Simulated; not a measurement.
## Hf3Te2 (I4/mmm) as a reference phase

Aim: the relaxed structure and energy per atom of Hf3Te2 (I4/mmm), a reference for formation energies.

Calculated with an electronic-structure code; plane-wave PAW DFT, r2SCAN; relaxation of a reference phase for chemical potentials; PAW set soft_1.

## (1) The starting structure

It takes space group I4/mmm (No. 139, tetragonal). The conventional cell has a = 3.684 Å, b = 3.684 Å, c = 18.717 Å, α = 90.00°, β = 90.00°, γ = 90.00°. Nearest to Hf lie 4 Te at 2.92 Å and 4 Hf at 3.13 Å. Nearest to Hf lie 2 Te at 3.04 Å and 8 Hf at 3.13 Å. Te has 5 Hf at 2.92 to 3.04 Å nearest. Farther neighbours and most contacts between anions are not listed.

## (2) Reference phase

Lattice and positions are set free, within the symmetry that the program keeps.

File r2scan/input.yaml:

```yaml
crystal:
  lattice:
    - [-1.841826, 1.841826, 9.3584356]
    - [1.841826, -1.841826, 9.3584356]
    - [1.841826, 1.841826, -9.3584356]
  atoms:
    - { symbol: Hf, position: [0.9075946, 0.9075946, 0.0] }
    - { symbol: Hf, position: [0.0924054, 0.0924054, 0.0] }
    - { symbol: Hf, position: [0.5, 0.5, 0.0] }
    - { symbol: Te, position: [0.33751677, 0.33751677, 0.0] }
    - { symbol: Te, position: [0.66248323, 0.66248323, 0.0] }
basis:
  ecutwfc: 500
  xc_grid: 2
hamiltonian:
  xc: r2scan
  pseudopotentials: { kind: paw, paw: { folder: soft_1 } }
kpoints:
  mp_grid: { grid: [15, 15, 15] }
scf:
  occupations: { method: fermi_dirac, width: 0.05 }
  max_iter: 150
output:
  forces: true
  stress: true
relax:
  f_tol: 0.01
  max_steps: 60
  cell: {}
checkpoint:
  write: "../r2scan.run"
  compress: false
  write_wavefunctions: false
  write_every: 100000
```

On the command line:

```bash
dft run input.yaml --threads 4 --pin off --max-ram 6594MiB --backend cpu --events-out ev --progress --plain --runs-dir out
```

Numbers of over 12 decimals in the logs are rounded to 6 here.

What it wrote:

```text
[... repeated set-up lines and file paths are left out, and long positions are rounded to six places ...]
basis.fft_grid_basis auto: the FFT boxes are laid along the combinations [[1, 0, 1], [0, 1, 1], [0, 0, 1]] of the cell's own vectors, 3.684, 3.684 and 9.714 Å long. The dense box has 27×27×72 points. [...]
Engine: dft, x86_64-unknown-linux-gnu
Pseudopotentials: kind: paw
Pseudopotential: Hf, paw, valence charge 26, recommended cutoff 500 eV (meta_gga), soft_1/Hf.paw
Pseudopotential: Te, paw, valence charge 16, recommended cutoff 500 eV (meta_gga), soft_1/Te.paw
Functional definition: r2SCAN
  parameter k0 = 0.174
  parameter k1 = 0.065
  parameter a1 = 4.9479
  exchange = r2scan_x(k0 = k0, k1 = k1, a1 = a1)
  correlation = r2scan_c
Crystal: 5 atoms, lattice volume = 126.987 Å³
Basis set: ecut = 500 eV, 3207 PW (Γ), FFT grids on a1+a3, a2+a3, a3, exchange–correlation on 54×54×144 points (8 copies of the dense FFT grid, shifted against one another)
Bands: 66, of which v1, the nominal top of the filled ones, is band 55 counted from 1 (54 counted from 0)
Symmetry: 16 space group operations
Space group: I4/mmm (ITA 139), of the structure as read, at distance tolerance 5.0e-5 Å
k-points: 288 of 3375
Non-local potential: Hf, projectors of the file, l = 0: 3, l = 1: 2, l = 2: 2, l = 3: 3
Non-local potential: Te, projectors of the file, l = 0: 2, l = 1: 2, l = 2: 2, l = 3: 1
PAW form: soft (Blöchl's): semilocal exchange-correlation on the pseudo side does not see the compensation charge
PAW frozen core: Hf, regenerated for the run's functional (the file was generated under x = pbe(κ = 0.804, μ = 0.219515), c = pbe(β = 0.066725))
PAW frozen core: Te, regenerated for the run's functional (the file was generated under x = pbe(κ = 0.804, μ = 0.219515), c = pbe(β = 0.066725))
PAW one-centre angular grid: Hf, 974 points (default); XC on 224 Gauss nodes
PAW one-centre angular grid: Te, 590 points (default); XC on 160 Gauss nodes
Initial density: superposition of atomic densities (chi_scale 0.1, normalization cell, long waves 14 % of neutral atoms (reshape's long-wave potential 1.14 eV rms, cloud 3.13 Å wide))
Initial wavefunctions: pseudopotential atomic-orbital guess
Functional: x = r2scan, c = r2scan; τ floored in thin density (d = 2e-4 eV/Å³)
SCF iter   1: F=—  HF=-61221.504306 eV  |F-HF|=—  |Δ(HF+E_count)|=         —  Δρ=1.32e-1  dr2=2.64e2  dr2_τ=1.47e0  ethr=3.10e-3  ⟨swp⟩=6.5  Hψ=64601  notcnv=0  defer=70
preconditioner: auto → LDOS  [metal: Δε(μ)=0.002 eV  Ē_g=18.581 eV  σ=0.050 eV  W_gap=0.01  n_scr=42 (ndim 8)  ℏωp=30.6 eV  f_vac=0.045  D(μ)=1.54/eV (n_scr^D=4)  β→1.0]
SCF iter   2: F=—  HF=-61250.096212 eV  |F-HF|=—  |Δ(HF+E_count)|=    2.86e1  Δρ=1.86e-1  dr2=5.61e2  dr2_τ=6.64e0  ethr=3.10e-3  ⟨swp⟩=13.3  Hψ=116924  notcnv=0  defer=936
SCF iter   3: F=—  HF=-61202.204510 eV  |F-HF|=—  |Δ(HF+E_count)|=    4.79e1  Δρ=8.07e-2  dr2=8.00e1  dr2_τ=2.59e-1  ethr=3.10e-3  ⟨swp⟩=9.8  Hψ=73423  notcnv=0  defer=977
SCF iter   4: F=—  HF=-61194.764758 eV  |F-HF|=—  |Δ(HF+E_count)|=    7.44e0  Δρ=2.15e-2  dr2=9.44e-1  dr2_τ=2.88e-2  ethr=3.10e-3  ⟨swp⟩=8.7  Hψ=65330  notcnv=0  defer=646
SCF iter   5: F=—  HF=-61194.747451 eV  |F-HF|=—  |Δ(HF+E_count)|=   1.73e-2  Δρ=9.00e-3  dr2=4.26e-1  dr2_τ=2.58e-2  ethr=8.58e-4  ⟨swp⟩=4.7  Hψ=39192  notcnv=0  defer=698
SCF iter   6: F=—  HF=-61194.696595 eV  |F-HF|=—  |Δ(HF+E_count)|=   5.09e-2  Δρ=5.61e-3  dr2=2.30e-1  dr2_τ=6.36e-3  ethr=3.88e-4  ⟨swp⟩=4.7  Hψ=37888  notcnv=0  defer=692
SCF iter   7: F=—  HF=-61194.674511 eV  |F-HF|=—  |Δ(HF+E_count)|=   2.21e-2  Δρ=3.07e-3  dr2=4.02e-2  dr2_τ=1.02e-3  ethr=2.09e-4  ⟨swp⟩=3.9  Hψ=25655  notcnv=0  defer=678
SCF iter   8: F=—  HF=-61194.673744 eV  |F-HF|=—  |Δ(HF+E_count)|=   7.67e-4  Δρ=7.71e-4  dr2=1.45e-3  dr2_τ=1.05e-4  ethr=3.65e-5  ⟨swp⟩=3.2  Hψ=25495  notcnv=0  defer=665
SCF iter   9: F=—  HF=-61194.673725 eV  |F-HF|=—  |Δ(HF+E_count)|=   1.90e-5  Δρ=3.09e-4  dr2=1.19e-4  dr2_τ=8.57e-6  ethr=1.31e-6  ⟨swp⟩=2.1  Hψ=31785  notcnv=0  defer=648
SCF iter  10: F=—  HF=-61194.673708 eV  |F-HF|=—  |Δ(HF+E_count)|=   1.76e-5  Δρ=1.41e-4  dr2=1.50e-5  dr2_τ=1.00e-6  ethr=1.09e-7  ⟨swp⟩=2.0  Hψ=33733  notcnv=0  defer=646
SCF iter  11: F=—  HF=-61194.673712 eV  |F-HF|=—  |Δ(HF+E_count)|=   4.42e-6  Δρ=3.40e-5  dr2=1.58e-6  dr2_τ=2.25e-7  ethr=1.37e-8  ⟨swp⟩=2.1  Hψ=34685  notcnv=0  defer=649
SCF iter  12: F=—  HF=-61194.673712 eV  |F-HF|=—  |Δ(HF+E_count)|=   2.21e-7  Δρ=1.09e-5  dr2=1.38e-7  dr2_τ=1.64e-8  ethr=1.44e-9  ⟨swp⟩=2.0  Hψ=33682  notcnv=0  defer=648
SCF iter  13: F=-61194.673712 eV  HF=-61194.673712 eV  |F-HF|=4.15e-10  |Δ(HF+E_count)|=   1.02e-7  Δρ=3.24e-6  dr2=1.30e-8  dr2_τ=5.78e-10  ethr=9.09e-11  ⟨swp⟩=5.0  Hψ=81641  notcnv=0
SCF 1 converged in 13 iterations: F = -61194.673712 eV  dr2 = 1.30e-8
  greatest PAW one-centre occupation: 0.998 electrons in one spin orbital (limit 2), on the Hf atom at site 2 (counted from 0), in its partial waves of l = 3
relax step   1: F+E_penalty+E_count = -61194.67371192 eV  Δ(F+E_penalty+E_count) = +0.000e0 eV  max|allowed force component| = 1.323e-1 eV/Å  Δτ_max = 0.0000 Å  P = +0.482 GPa  Ω = 126.987 Å³  (13 SCF iters, dr2 threshold 1.00e-7 eV, accepted)
[... the SCF cycles and remarks between the steps are left out from here to the last step ...]
relax step   2: F+E_penalty+E_count = -61194.66638496 eV  Δ(F+E_penalty+E_count) = +7.327e-3 eV  max|allowed force component| = 2.086e-1 eV/Å  Δτ_max = 0.0633 Å  P = -0.197 GPa  Ω = 129.891 Å³  energy of the carried Pulay correction = -2.735e-4 eV  (7 SCF iters, dr2 threshold 5.00e-7 eV, rejected (line search))
relax step   3: F+E_penalty+E_count = -61194.67870177 eV  Δ(F+E_penalty+E_count) = -4.990e-3 eV  max|allowed force component| = 1.293e-2 eV/Å  Δτ_max = 0.0242 Å  P = -0.028 GPa  Ω = 128.361 Å³  energy of the carried Pulay correction = -1.302e-4 eV  (11 SCF iters, accepted)
relax step   4: F+E_penalty+E_count = -61194.67873063 eV  Δ(F+E_penalty+E_count) = -2.886e-5 eV  max|allowed force component| = 5.998e-3 eV/Å  Δτ_max = 0.0037 Å  P = +0.026 GPa  Ω = 128.414 Å³  energy of the carried Pulay correction = -1.352e-4 eV  (7 SCF iters, dr2 threshold 1.05e-8 eV, accepted)
Initial wavefunctions: pseudopotential atomic-orbital guess (no wavefunctions were taken with the density)
iter 1 solved again at ethr=1.57e-7 eV; its pass at ethr=3.10e-3 eV (dr2=1.73e-4 eV) is discarded
SCF iter   1: F=—  HF=-61194.678856 eV  |F-HF|=—  |Δ(HF+E_count)|=         —  Δρ=4.05e-5  dr2=5.05e-8  dr2_τ=9.71e-8  ethr=1.57e-7  ⟨swp⟩=3.8  Hψ=123289  notcnv=0
eigensolver tolerance schedule: the retry pair's looser diagonalisation over-reported the residual by 3432.16 of it (diagonalisation noise at 0.21 of the residual, at the tolerance the schedule requests for it); [...]
SCF iter   2: F=—  HF=-61194.678868 eV  |F-HF|=—  |Δ(HF+E_count)|=   1.23e-5  Δρ=2.63e-6  dr2=6.91e-9  dr2_τ=3.07e-10  ethr=4.59e-11  ⟨swp⟩=3.1  Hψ=50556  notcnv=0
SCF iter   3: F=—  HF=-61194.678868 eV  |F-HF|=—  |Δ(HF+E_count)|=   2.80e-9  Δρ=1.62e-6  dr2=2.49e-9  dr2_τ=3.42e-10  ethr=6.28e-12  ⟨swp⟩=2.0  Hψ=34920  notcnv=0
SCF iter   4: F=—  HF=-61194.678868 eV  |F-HF|=—  |Δ(HF+E_count)|=  4.07e-10  Δρ=4.56e-7  dr2=5.93e-10  dr2_τ=1.87e-11  ethr=2.26e-12  ⟨swp⟩=2.0  Hψ=34863  notcnv=0
SCF iter   5: F=—  HF=-61194.678868 eV  |F-HF|=—  |Δ(HF+E_count)|=  2.18e-10  Δρ=1.39e-7  dr2=2.17e-11  dr2_τ=3.14e-12  ethr=1.00e-12  ⟨swp⟩=4.3  Hψ=87168  notcnv=0
SCF iter   6: F=-61194.678868 eV  HF=-61194.678868 eV  |F-HF|=3.64e-11  |Δ(HF+E_count)|=  7.28e-12  Δρ=4.50e-8  dr2=2.18e-12  dr2_τ=1.04e-13  ethr=1.00e-12  ⟨swp⟩=4.0  Hψ=67543  notcnv=0
SCF 5 converged in 6 iterations: F = -61194.678868 eV  dr2 = 2.18e-12
relax step   5: F+E_penalty+E_count = -61194.67886791 eV  Δ(F+E_penalty+E_count) = -1.373e-4 eV  max|allowed force component| = 6.015e-3 eV/Å  Δτ_max = 0.0000 Å  P = +0.027 GPa  Ω = 128.414 Å³  stress off target by 2.91e-2 GPa  SCF on the basis re-selected at this cell (its energy is not comparable with the rows above)  (6 SCF iters)
basis re-selected at this cell: Δ(F+E_penalty+E_count) = -1.373e-4 eV, ΔP = +0.001 GPa vs the last step (what re-selecting the basis moved, of the pressure what is left beyond the Pulay correction that the steps carried, after the strain that the cell walked [...]
SCF converged after 6 iterations
Free energy (F): -61194.678868 eV
Harris-Foulkes:  -61194.678868 eV  (|F-HF|=3.64e-11)
Internal energy: -61194.663646 eV  (E = F + TS)
E sigma→0 (E₀):  -61194.671257 eV
Entropy (-TS):   -0.015222 eV (-3.044 meV/atom)
Fermi energy:    14.319470 eV
--- Per-component energies (eV) ---
  E_band       = -760.306568
  E_kinetic    = 1569.442138
  E_local      = -28940.706041  (includes V_loc(G=0)·N_el)
  E_nonlocal   = 299.648537
  E_hartree    = 14161.193934
  E_xc         = -981.076229
  E_vxc        = -1057.359706  (∫ρ·V_xc dr)
  E_paw        = -32554.407121  (= ΣΔE_a)
  E_vpaw       = -1008.590797  (= ΣTr[D̂ρ^β])
  E_aug_tail   = 0.000287  (compensation charges beyond the density's cutoff)
  E_vtau       = 54.871165  (kinetic-family band-sum trace: ∫τ·v_τ [+ j·A + Jᵃ·Aᵃ] dr)
  E_ewald      = -14750.293561
  E_core_change = 1.534410  (= ΣΔE_core)
  E_smearing   = -0.015222  (= −TS)
  E_closure    = 0.000000  (closes the sum)
  Σ components = -61194.678868   (vs F -61194.678868, Δ=0.00e0)
--- Forces (eV/Å), atoms counted from 1 ---
  atom   1  Hf    -0.00000000     0.00000000    -0.00601540
  atom   2  Hf     0.00000000    -0.00000000     0.00601540
  atom   3  Hf     0.00000000     0.00000000     0.00000000
  atom   4  Te    -0.00000000     0.00000000     0.00098540
  atom   5  Te    -0.00000000     0.00000000    -0.00098540
  max |Σ_I F_I| component: 1.30e-17 eV/Å
--- Stress (GPa, compression-positive) ---
        0.025585       0.000000       0.000000
        0.000000       0.025585      -0.000000
        0.000000       0.000000       0.029077
  P = ⅓ Tr σ = 0.0267 GPa (0.267 kbar)
--- Relaxed structure (4 steps of the walk, 3 accepted, 1 SCFs on fresh bases) ---
  F+E_penalty+E_count = -61194.67886791 eV   max|allowed force component| = 6.015e-3 eV/Å   (the final SCF, on the basis selected at the relaxed cell)
  cell:  # Å, volume = 128.4144 Å³
    - [-1.848623, 1.848623, 9.394136]
    - [1.848623, -1.848623, 9.394136]
    - [1.848623, 1.848623, -9.394136]
  atoms:
    - { symbol: Hf, position: [0.909080, 0.909080, 0] }
    - { symbol: Hf, position: [0.090920, 0.090920, 0] }
    - { symbol: Hf, position: [0.5, 0.5, 0] }
    - { symbol: Te, position: [0.338739, 0.338739, 0] }
    - { symbol: Te, position: [0.661261, 0.661261, 0] }
```

It took 4.6 min on 4 threads of Intel Xeon Platinum 8375C at 2.90GHz (Ice Lake), shared host; peak memory 2.1 GiB; 18 min of CPU time.

Relaxation path:

| step | energy less that of the first step (eV) | largest force component (eV/Å) | pressure (GPa) | volume (Å³) |
| --- | --- | --- | --- | --- |
| 1 | 0.0000 | 0.1323 | 0.48 | 126.99 |
| 2 | 0.0073 | 0.2086 | -0.20 | 129.89 |
| 3 | -0.0050 | 0.0129 | -0.03 | 128.36 |
| 4 | -0.0050 | 0.0060 | 0.03 | 128.41 |
| 5* | -0.0052 | 0.0060 | 0.03 | 128.41 |

Relaxation steps marked * repeat the geometry before them on a plane-wave basis chosen anew for their cell, so energy and pressure can jump there. Relaxation step 2 was tried and not accepted.

The run keeps the 16 symmetry operations that it works with, so distortions that break them were not tested.

| conventional cell, symmetrised | before | after | change |
| --- | --- | --- | --- |
| a (Å) | 3.684 | 3.697 | +0.4 % |
| b (Å) | 3.684 | 3.697 | +0.4 % |
| c (Å) | 18.717 | 18.788 | +0.4 % |
| volume (Å³/atom) | 25.40 | 25.68 | +1.1 % |

The atoms that moved most (Å, as changes of fractional coordinates times the final cell):

| atom | dx | dy | dz | length |
| --- | --- | --- | --- | --- |
| Hf1 | 0.000 | 0.000 | 0.028 | 0.028 |
| Hf2 | 0.000 | 0.000 | -0.028 | 0.028 |
| Te4 | 0.000 | 0.000 | 0.023 | 0.023 |
| Te5 | 0.000 | 0.000 | -0.023 | 0.023 |

The relaxed structure:

```
Hf Te
1.0
    -1.84862    1.84862    9.39414
     1.84862   -1.84862    9.39414
     1.84862    1.84862   -9.39414
Hf Te
3 2
Direct
  0.90908 0.90908 0.00000
  0.09092 0.09092 0.00000
  0.50000 0.50000 0.00000
  0.33874 0.33874 0.00000
  0.66126 0.66126 0.00000
```

Numbers from this step:

| Quantity | Value |
| --- | --- |
| energy per atom on the program's zero | -12238.9343 eV |

The relaxation ends with a largest force component of 0.0060 eV/Å and a pressure of 0.03 GPa.

## (3) Summary of results

* formation energy from Hf (hcp) and Te (trigonal tellurium): -0.698 eV/atom
* volume per atom, start and end: 25.40 and 25.68 Å³
* cell vectors at the end, lengths: 9.751, 9.751, 9.751 Å

In words: The cell grew by 1.1 % in volume. From the first step to the last the energy fell by 0.005 eV, across changes of basis, and the largest move was 0.028 Å (Hf1 and 1 other atom alike). The energy per atom is on the program's own zero and has a meaning only in differences between runs alike.

[Logs are printed without paths, hosts, clocks, repeated set-up lines and the standing remarks that a program may print on its own settings, such as how far it seeks lower states.]

[Elemental Th, Pa, Ac and Ra were run at their measured lattice, without relaxation.]

[Hosts, paths, dates, database ids (printed as entryN), source tags and the programs' standing remarks are cut or masked in the printed files.]
